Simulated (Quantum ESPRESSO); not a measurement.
## Ruthenium (P6_3/mmc): phonons by level of theory

Aim: how far do the phonons of Ruthenium (P6_3/mmc) hang on the functional and the potentials?

Main program and level: Quantum ESPRESSO 7.5; DFT LDA, scalar-relativistic, plane waves, PseudoDojo norm-conserving pseudopotentials.

This is a report of a sequence of runs, with most program output left out.

### Step 1. The starting structure

Symmetry: P6_3/mmc, No. 194, hexagonal system. Conventional cell: a = 2.706 Å, b = 2.706 Å, c = 4.282 Å, α = 90.00°, β = 90.00°, γ = 120.00°. Nearest to Ru lie 12 Ru at 2.65 to 2.71 Å.

### Step 2. A first look

A cheap run with smearing and empty bands tells whether the crystal has a gap, which decides between fixed occupations and smearing later on.

probe.in

```
 &control
    calculation='scf',
    prefix='x',
    outdir='./tmp',
    pseudo_dir='./pseudo',
    tprnfor=.true.,
    tstress=.true.,
    verbosity='high',
 /
 &system
    ibrav=4,
    celldm(1)=5.11322095,
    celldm(3)=1.58248947,
    nat=2,
    ntyp=1,
    ecutwfc=88.0,
    occupations='smearing',
    smearing='gaussian',
    degauss=0.01,
 /
 &electrons
    conv_thr=1.0d-07,
    mixing_beta=0.7,
    electron_maxstep=100,
 /
ATOMIC_SPECIES
 Ru    101.0700  Ru.upf
ATOMIC_POSITIONS crystal
 Ru     0.333333333   0.666666667   0.250000000
 Ru     0.666666667   0.333333333   0.750000000
K_POINTS automatic
 9 9 4 0 0 0
```

Launch:

```bash
$ OMP_NUM_THREADS=1 mpirun -n 4 pw.x -nk 4 -in probe.in > probe.out
```

Wall time 5.5 s (4 MPI ranks of Arm Neoverse V1, shared host); 22 s of CPU time.

Numbers from this step:

* volume per atom: 13.57 Å³
* pressure: -11.33 GPa
* gap on the k-mesh: 0 eV

No gap opens on this mesh, so smearing is kept; the start stands at -11 GPa.

### Step 3. Relaxation

The relaxation runs at a cutoff a fifth above that of the response, since stress converges more slowly with the basis than frequencies do. Forces and stress are brought to rest with tight thresholds.

relax.in

```
 &control
    calculation='vc-relax',
    prefix='x',
    outdir='./tmp',
    pseudo_dir='./pseudo',
    tprnfor=.true.,
    tstress=.true.,
    forc_conv_thr=2.0d-05,
    etot_conv_thr=1.0d-07,
    nstep=40,
 /
 &system
    ibrav=4,
    celldm(1)=5.11322095,
    celldm(3)=1.58248947,
    nat=2,
    ntyp=1,
    ecutwfc=106,
    occupations='smearing',
    smearing='mv',
    degauss=0.02,
 /
 &electrons
    conv_thr=1.0d-11,
    mixing_beta=0.7,
    electron_maxstep=100,
 /
 &ions
 /
 &cell
    press_conv_thr=0.2,
 /
ATOMIC_SPECIES
 Ru    101.0700  Ru.upf
ATOMIC_POSITIONS crystal
 Ru     0.333333333   0.666666667   0.250000000
 Ru     0.666666667   0.333333333   0.750000000
K_POINTS automatic
 15 15 8 0 0 0
```

Launch:

```bash
$ OMP_NUM_THREADS=1 mpirun -n 4 pw.x -nk 4 -in relax.in > relax.out
```

Run time: 3.1 min. Hardware: 4 MPI ranks.

Relaxation path:

| step | energy less that of the first step (eV) | largest force (eV/Å) | pressure (GPa) | volume (Å³) |
| --- | --- | --- | --- | --- |
| 1 | 0.0000 | 0.0000 | -11.67 | 27.15 |
| 2 | -0.0144 | 0.0000 | 10.04 | 25.57 |
| 3 | -0.0346 | 0.0000 | -0.62 | 26.27 |
| 4 | -0.0347 | 0.0000 | -0.03 | 26.23 |
| 5 | -0.0347 | 0.0000 | 0.00 | 26.23 |
| 6 | -0.0346 | 0.0000 | -0.01 | 26.23 |

| conventional cell, symmetrised | before | after | change |
| --- | --- | --- | --- |
| a (Å) | 2.706 | 2.676 | -1.1 % |
| b (Å) | 2.706 | 2.676 | -1.1 % |
| c (Å) | 4.282 | 4.228 | -1.2 % |
| volume (Å³/atom) | 13.57 | 13.12 | -3.4 % |

The relaxed structure:

```xyz
2
Lattice="2.6764 0.0000 0.0000 -1.3382 2.3178 0.0000 0.0000 0.0000 4.2284" Properties=species:S:1:pos:R:3 pbc="T T T"
Ru    0.0000    1.5452    1.0571
Ru    1.3382    0.7726    3.1713
```

The last row of the table of steps is pw.x's closing run on a basis chosen anew for the final cell, so its energy can jump.

This step gave:

```yaml
volume_per_atom: 13.12 Å³
pressure: -0.004667 GPa
```

The volume changes by -3.4 % from the cell with which this run began.

### Step 4. Self-consistent run for the response

The response is built on this ground state, so it is converged far tighter than an energy would need. Smearing stays on, as the first look found no gap above 0.3 eV.

scf.in

```
 &control
    calculation='scf',
    prefix='x',
    outdir='./tmp',
    pseudo_dir='./pseudo',
    tprnfor=.true.,
    tstress=.true.,
 /
 &system
    ibrav=4,
    celldm(1)=5.05764588,
    celldm(3)=1.57990197,
    nat=2,
    ntyp=1,
    ecutwfc=88.0,
    occupations='smearing',
    smearing='mv',
    degauss=0.02,
 /
 &electrons
    conv_thr=1.0d-12,
    mixing_beta=0.7,
    electron_maxstep=100,
 /
ATOMIC_SPECIES
 Ru    101.0700  Ru.upf
ATOMIC_POSITIONS crystal
 Ru     0.333333333   0.666666667   0.250000000
 Ru     0.666666667   0.333333333   0.750000000
K_POINTS automatic
 16 16 8 0 0 0
```

Launch:

```bash
$ OMP_NUM_THREADS=1 mpirun -n 4 pw.x -nk 4 -in scf.in > scf.out
```

Run time: 26 s. Hardware: 4 MPI ranks; 1.7 min of CPU time.

Read from the output:

| Item | Value |
| --- | --- |
| pressure | -0.01133 GPa |

The cell stands at -0.011 GPa, close enough for phonons.

### Step 5. Zone-centre response

At q = 0 one unit cell holds all displacements; symmetry groups them into irreducible representations that are solved one by one. With smeared occupations no response to a homogeneous field can be asked.

ph.in

```
phonons
 &inputph
    prefix='x',
    outdir='./tmp',
    fildyn='g.dyn',
    tr2_ph=1.0d-18,
    alpha_mix(1)=0.4,
    nmix_ph=8,
 /
0.000000000000 0.000000000000 0.000000000000
```

Launch:

```bash
$ OMP_NUM_THREADS=1 mpirun -n 4 ph.x -nk 4 -in ph.in > ph.out
```

Elapsed: 7.1 min, on 4 MPI ranks; 28 min of CPU time.

This step gave:

```
largest acoustic frequency at the zone centre before the sum rule : -0.69 cm⁻¹
highest optical zone-centre mode (no LO-TO term)                  : 272.6 cm⁻¹
lowest optical zone-centre mode                                   : 207.4 cm⁻¹
```

The acoustic modes at Γ come out as far as 0.7 cm⁻¹ from zero, where they should vanish, a small numerical error.

### Step 6. Zone-centre analysis

A rigid shift of the crystal must cost nothing, but grids and finite bases break this; the acoustic sum rule is imposed before the matrix is diagonalised again.

dynmat.in

```
 &input
    fildyn='g.dyn',
    asr='crystal',
    fileig='dynmat.eig',
 /
```

Launch:

```bash
$ dynmat.x -in dynmat.in > dynmat.out
```

Wall time 0.48 s (1 thread).

Unit eigenvectors of the mass-weighted matrix after the sum rule; no LO-TO term. Modes at Γ:

| mode | frequency (cm⁻¹) | symmetry |
| --- | --- | --- |
| 1 | 0.0 | acoustic |
| 2 | 0.0 | acoustic |
| 3 | 0.0 | acoustic |
| 4 | 207.4 | E2g |
| 5 | 207.4 | E2g |
| 6 | 272.6 | B1g |

Displacements in mode 5 (207.4 cm⁻¹), the largest set to 1:
```
Ru1  0.00  1.00  0.00
Ru2  0.00 -1.00  0.00
```

Displacements in mode 6 (272.6 cm⁻¹), the largest set to 1:
```
Ru1  0.00  0.00  1.00
Ru2  0.00  0.00 -1.00
```

The rule moves no optical mode by more than 0.1 cm⁻¹.

### Step 7. Relaxation, PBE, PseudoDojo NC

Each level has its own equilibrium cell, and frequencies belong to that cell.

The potential files change with the level, under the same file names as before.

This step: DFT PBE, scalar-relativistic, plane waves, PseudoDojo norm-conserving pseudopotentials (Quantum ESPRESSO 7.5).

Changes to relax.in since step 3:

```diff
@@ -13,7 +13,7 @@
     ibrav=4,
-    celldm(1)=5.11322095,
-    celldm(3)=1.58248947,
+    celldm(1)=5.05764588,
+    celldm(3)=1.57990197,
     nat=2,
     ntyp=1,
-    ecutwfc=106,
+    ecutwfc=101,
     occupations='smearing',
@@ -38,2 +38,2 @@
 K_POINTS automatic
- 15 15 8 0 0 0
+ 15 15 10 0 0 0
```

Launch:

```bash
$ OMP_NUM_THREADS=1 mpirun -n 4 pw.x -nk 4 -in relax.in > relax.out
```

Elapsed: 4.1 min, on 4 MPI ranks; 16 min of CPU time.

Relaxation path:

| step | energy less that of the first step (eV) | largest force (eV/Å) | pressure (GPa) | volume (Å³) |
| --- | --- | --- | --- | --- |
| 1 | 0.0000 | 0.0000 | 17.58 | 26.23 |
| 2 | -0.0317 | 0.0000 | -10.93 | 28.65 |
| 3 | -0.0698 | 0.0000 | -1.14 | 27.67 |
| 4 | -0.0701 | 0.0000 | 0.09 | 27.56 |
| 5 | -0.0701 | 0.0000 | 0.00 | 27.57 |
| 6 | -0.0701 | 0.0000 | 0.00 | 27.57 |
| 7 | -0.0704 | 0.0000 | 0.00 | 27.57 |

| conventional cell, symmetrised | before | after | change |
| --- | --- | --- | --- |
| a (Å) | 2.676 | 2.721 | +1.7 % |
| b (Å) | 2.676 | 2.721 | +1.7 % |
| c (Å) | 4.228 | 4.300 | +1.7 % |
| volume (Å³/atom) | 13.12 | 13.79 | +5.1 % |

The relaxed structure:

```xyz
2
Lattice="2.7212 0.0000 0.0000 -1.3606 2.3566 0.0000 0.0000 0.0000 4.2996" Properties=species:S:1:pos:R:3 pbc="T T T"
Ru    0.0000    1.5711    1.0749
Ru    1.3606    0.7855    3.2247
```

Numbers from this step:

```
volume per atom : 13.79 Å³
pressure        : -6.67e-4 GPa
```

The volume changes by +5.1 % from the cell with which this run began.

### Step 8. Self-consistent run for the response, PBE, PseudoDojo NC

Changes to scf.in since step 4:

```diff
@@ -10,7 +10,7 @@
     ibrav=4,
-    celldm(1)=5.05764588,
-    celldm(3)=1.57990197,
+    celldm(1)=5.142338,
+    celldm(3)=1.58003393,
     nat=2,
     ntyp=1,
-    ecutwfc=88.0,
+    ecutwfc=84.0,
     occupations='smearing',
@@ -30,2 +30,2 @@
 K_POINTS automatic
- 16 16 8 0 0 0
+ 16 16 10 0 0 0
```

Launch:

```bash
$ OMP_NUM_THREADS=1 mpirun -n 4 pw.x -nk 4 -in scf.in > scf.out
```

Wall time 30 s (4 MPI ranks); 2 min of CPU time.

Read from the output:

- pressure: -0.06067 GPa

### Step 9. Zone-centre response, PBE, PseudoDojo NC

It starts from a fresh copy of the ground state of step 8.

ph.in is that of step 5.

Launch:

```bash
$ OMP_NUM_THREADS=1 mpirun -n 4 ph.x -nk 4 -in ph.in > ph.out
```

Run time: 9.1 min. Hardware: 4 MPI ranks; 36 min of CPU time.

This step gave:

- largest acoustic frequency at the zone centre before the sum rule: -1.44 cm⁻¹
- highest optical zone-centre mode (no LO-TO term): 250.8 cm⁻¹
- lowest optical zone-centre mode: 197.3 cm⁻¹

The acoustic modes at Γ come out as far as 1.4 cm⁻¹ from zero, where they should vanish, a small numerical error.

### Step 10. Zone-centre analysis, PBE, PseudoDojo NC

dynmat.in is that of step 6.

Launch:

```bash
$ dynmat.x -in dynmat.in > dynmat.out
```

The job ended after 0.44 s (1 thread).

Unit eigenvectors of the mass-weighted matrix after the sum rule; no LO-TO term. Modes at Γ:

| mode | frequency (cm⁻¹) | symmetry |
| --- | --- | --- |
| 1 | 0.0 | acoustic |
| 2 | 0.0 | acoustic |
| 3 | 0.0 | acoustic |
| 4 | 197.3 | E2g |
| 5 | 197.3 | E2g |
| 6 | 250.8 | B1g |

With PBE and PseudoDojo NC the highest optical mode lies at 251 cm⁻¹, -8.0 % from the first level, in a cell 5.1 % larger.

### Step 11. Check by a frozen phonon, PBE, PseudoDojo NC

The atoms are moved along one mode, by 0.015 Å at most in any Cartesian component, and the restoring forces give its frequency without the response code: a check of the response kernel of this functional.

frozen.in

```
 &control
    calculation='scf',
    prefix='x',
    outdir='./tmp',
    pseudo_dir='./pseudo',
    tprnfor=.true.,
 /
 &system
    ibrav=4,
    celldm(1)=5.142338,
    celldm(3)=1.58003393,
    nat=2,
    ntyp=1,
    ecutwfc=84.0,
    occupations='smearing',
    smearing='mv',
    degauss=0.02,
 /
 &electrons
    conv_thr=1.0d-11,
    mixing_beta=0.7,
    electron_maxstep=100,
 /
ATOMIC_SPECIES
 Ru    101.0700  Ru.upf
ATOMIC_POSITIONS crystal
 Ru     0.333333333   0.666666667   0.253488696
 Ru     0.666666667   0.333333333   0.746511304
K_POINTS automatic
 16 16 10 0 0 0
```

Launch:

```bash
$ OMP_NUM_THREADS=1 mpirun -n 4 pw.x -nk 4 -in frozen.in > frozen.out
```

Wall time 43 s (4 MPI ranks).

Numbers from this step:

| Item | Value |
| --- | --- |
| frequency from the forces | 251.1 cm⁻¹ |
| frequency from linear response | 250.8 cm⁻¹ |

The forces give 251.1 cm⁻¹ against 250.8 cm⁻¹ from linear response after the sum rule.

### Step 12. Check by a frozen phonon, PBE, PseudoDojo NC

Changes to frozen.in since step 11:

```diff
@@ -26,4 +26,4 @@
 ATOMIC_POSITIONS crystal
- Ru     0.333333333   0.666666667   0.253488696
- Ru     0.666666667   0.333333333   0.746511304
+ Ru     0.334636415   0.673031674   0.250000000
+ Ru     0.665363585   0.326968326   0.750000000
 K_POINTS automatic
```

Elapsed: 2 min, on 4 MPI ranks; 8.1 min of CPU time.

Numbers from this step:

```
frequency from the forces      : 196.4 cm⁻¹
frequency from linear response : 197.3 cm⁻¹
```

The forces give 196.4 cm⁻¹ against 197.3 cm⁻¹ from linear response after the sum rule.

### Step 13. Relaxation, PBEsol, PseudoDojo NC

The potential files change with the level, under the same file names as before.

This step: DFT PBEsol, scalar-relativistic, plane waves, PseudoDojo norm-conserving pseudopotentials (Quantum ESPRESSO 7.5).

relax.in is that of step 7.

Launch:

```bash
$ OMP_NUM_THREADS=1 mpirun -n 4 pw.x -nk 4 -in relax.in > relax.out
```

The job ended after 3.6 min (4 MPI ranks; 14 min of CPU time).

Step by step:

| step | energy less that of the first step (eV) | largest force (eV/Å) | pressure (GPa) | volume (Å³) |
| --- | --- | --- | --- | --- |
| 1 | 0.0000 | 0.0000 | 6.23 | 26.23 |
| 2 | -0.0028 | 0.0000 | -4.85 | 27.07 |
| 3 | -0.0087 | 0.0000 | -0.16 | 26.70 |
| 4 | -0.0087 | 0.0000 | 0.00 | 26.68 |
| 5 | -0.0087 | 0.0000 | 0.00 | 26.68 |
| 6 | -0.0088 | 0.0000 | 0.00 | 26.68 |

| conventional cell, symmetrised | before | after | change |
| --- | --- | --- | --- |
| a (Å) | 2.676 | 2.691 | +0.5 % |
| b (Å) | 2.676 | 2.691 | +0.5 % |
| c (Å) | 4.228 | 4.255 | +0.6 % |
| volume (Å³/atom) | 13.12 | 13.34 | +1.7 % |

The relaxed structure:

```
CELL_PARAMETERS angstrom
2.69093 0.00000 0.00000
-1.34547 2.33042 0.00000
0.00000 0.00000 4.25527
ATOMIC_POSITIONS crystal
Ru 0.33333 0.66667 0.25000
Ru 0.66667 0.33333 0.75000
```

This step gave:

| Quantity | Value |
| --- | --- |
| volume per atom | 13.34 Å³ |
| pressure | -0.003000 GPa |

The volume changes by +1.7 % from the cell with which this run began.

### Step 14. Ground state, PBEsol, PseudoDojo NC

Changes to scf.in since step 8:

```diff
@@ -10,4 +10,4 @@
     ibrav=4,
-    celldm(1)=5.142338,
-    celldm(3)=1.58003393,
+    celldm(1)=5.08512857,
+    celldm(3)=1.58133711,
     nat=2,
```

Launch:

```bash
$ OMP_NUM_THREADS=1 mpirun -n 4 pw.x -nk 4 -in scf.in > scf.out
```

Wall time 30 s (4 MPI ranks); 2 min of CPU time.

Read from the output:

- pressure: -0.06667 GPa

### Step 15. Zone-centre response, PBEsol, PseudoDojo NC

It starts from a fresh copy of the ground state of step 14.

ph.in is that of step 9.

Launch:

```bash
$ OMP_NUM_THREADS=1 mpirun -n 4 ph.x -nk 4 -in ph.in > ph.out
```

Run time: 8.8 min. Hardware: 4 MPI ranks; 35 min of CPU time.

Numbers from this step:

```yaml
largest_acoustic_frequency_at_the_zone_centre_before_the_sum_rule: -18.5 cm⁻¹
highest_optical_zone_centre_mode_no_lo_to_term: 264.3 cm⁻¹
lowest_optical_zone_centre_mode: 205.9 cm⁻¹
```

The acoustic modes at Γ come out as far as 18.5 cm⁻¹ from zero, where they should vanish, a sizeable error of basis and grid or of the response kernel of this functional.

### Step 16. Zone-centre analysis, PBEsol, PseudoDojo NC

dynmat.in is that of step 10.

Launch:

```bash
$ dynmat.x -in dynmat.in > dynmat.out
```

It took 0.44 s on 1 thread.

Unit eigenvectors of the mass-weighted matrix after the sum rule; no LO-TO term. Modes at Γ:

| mode | frequency (cm⁻¹) | symmetry |
| --- | --- | --- |
| 1 | 0.0 | acoustic |
| 2 | 0.0 | acoustic |
| 3 | 0.0 | acoustic |
| 4 | 206.0 | E2g |
| 5 | 206.0 | E2g |
| 6 | 264.3 | B1g |

With PBEsol and PseudoDojo NC the highest optical mode lies at 264 cm⁻¹, -3.0 % from the first level, in a cell 1.7 % larger.

### Step 17. Check by a frozen phonon, PBEsol, PseudoDojo NC

Changes to frozen.in since step 12:

```diff
@@ -9,4 +9,4 @@
     ibrav=4,
-    celldm(1)=5.142338,
-    celldm(3)=1.58003393,
+    celldm(1)=5.08512857,
+    celldm(3)=1.58133711,
     nat=2,
@@ -26,4 +26,4 @@
 ATOMIC_POSITIONS crystal
- Ru     0.334636415   0.673031674   0.250000000
- Ru     0.665363585   0.326968326   0.750000000
+ Ru     0.333333333   0.666666667   0.253525037
+ Ru     0.666666667   0.333333333   0.746474963
 K_POINTS automatic
```

Launch:

```bash
$ OMP_NUM_THREADS=1 mpirun -n 4 pw.x -nk 4 -in frozen.in > frozen.out
```

It took 43 s on 4 MPI ranks.

This step gave:

- frequency from the forces: 265.3 cm⁻¹
- frequency from linear response: 264.3 cm⁻¹

The forces give 265.3 cm⁻¹ against 264.3 cm⁻¹ from linear response after the sum rule.

### Step 18. A frozen mode, PBEsol, PseudoDojo NC

Changes to frozen.in since step 17:

```diff
@@ -26,4 +26,4 @@
 ATOMIC_POSITIONS crystal
- Ru     0.333333333   0.666666667   0.253525037
- Ru     0.666666667   0.333333333   0.746474963
+ Ru     0.336551641   0.673103282   0.250000000
+ Ru     0.663448359   0.326896718   0.750000000
 K_POINTS automatic
```

Wall time 68 s (4 MPI ranks).

This step gave:

- frequency from the forces: 205.4 cm⁻¹
- frequency from linear response: 206 cm⁻¹

The forces give 205.4 cm⁻¹ against 206.0 cm⁻¹ from linear response after the sum rule.

### Step 19. All levels side by side

Crystal sum rule. Levels:

| functional | potentials | ecutwfc (Ry) | k mesh | volume (Å³/atom) | pressure (GPa) | gap (eV) | optical mode 1 (cm⁻¹) | optical mode 2 (cm⁻¹) | optical mode 3 (cm⁻¹) | mean ε∞ | CPU time (s) |
| --- | --- | --- | --- | --- | --- | --- | --- | --- | --- | --- | --- |
| LDA | PseudoDojo norm-conserving | 88 | 16x16x8 | 13.12 | -0.01 | 0 | 207.4 | 207.4 | 272.6 | – | 1807 |
| PBE | PseudoDojo norm-conserving | 84 | 16x16x10 | 13.79 | -0.06 | 0 | 197.3 | 197.3 | 250.8 | – | 2307 |
| PBEsol | PseudoDojo norm-conserving | 84 | 16x16x10 | 13.34 | -0.07 | 0 | 205.9 | 205.9 | 264.3 | – | 2224 |

### Step 20. Outcome

```
space group after relaxation                                                        : P6_3/mmc
volume per atom                                                                     : 13.1 Å³
highest optical zone-centre mode (no LO-TO term)                                    : 272.6 cm⁻¹
lowest optical zone-centre mode                                                     : 207.4 cm⁻¹
imaginary optical modes at the zone centre, first level (no q mesh in this session) : none
highest listed optical mode, LDA with PseudoDojo NC                                 : 272.6 cm⁻¹
highest listed optical mode, PBE with PseudoDojo NC                                 : 250.8 cm⁻¹
highest listed optical mode, PBEsol with PseudoDojo NC                              : 264.3 cm⁻¹
```

What this shows: Counted from their means, the levels span 5.0 % in volume and 8.3 % in the highest listed mode. The k meshes differ between levels, which adds to the spread. Levels with a larger cell give a softer mode. At the LDA level the optical modes of Ruthenium (P6_3/mmc) at the zone centre run from 207 to 273 cm⁻¹. These are harmonic frequencies at zero temperature: anharmonic shifts and linewidths and thermal expansion are left out. In a metal the frequencies hang on the k mesh and the smearing, most of all near Kohn anomalies.

[Host names and launcher messages were left out of these logs when they were recorded.]

[Logs are printed without paths, hosts, clocks, repeated set-up lines and the standing remarks that a program may print on its own settings, such as how far it seeks lower states.]

[Hosts, paths, dates, database ids (printed as entryN), source tags and the programs' standing remarks are cut or masked in the printed files.]
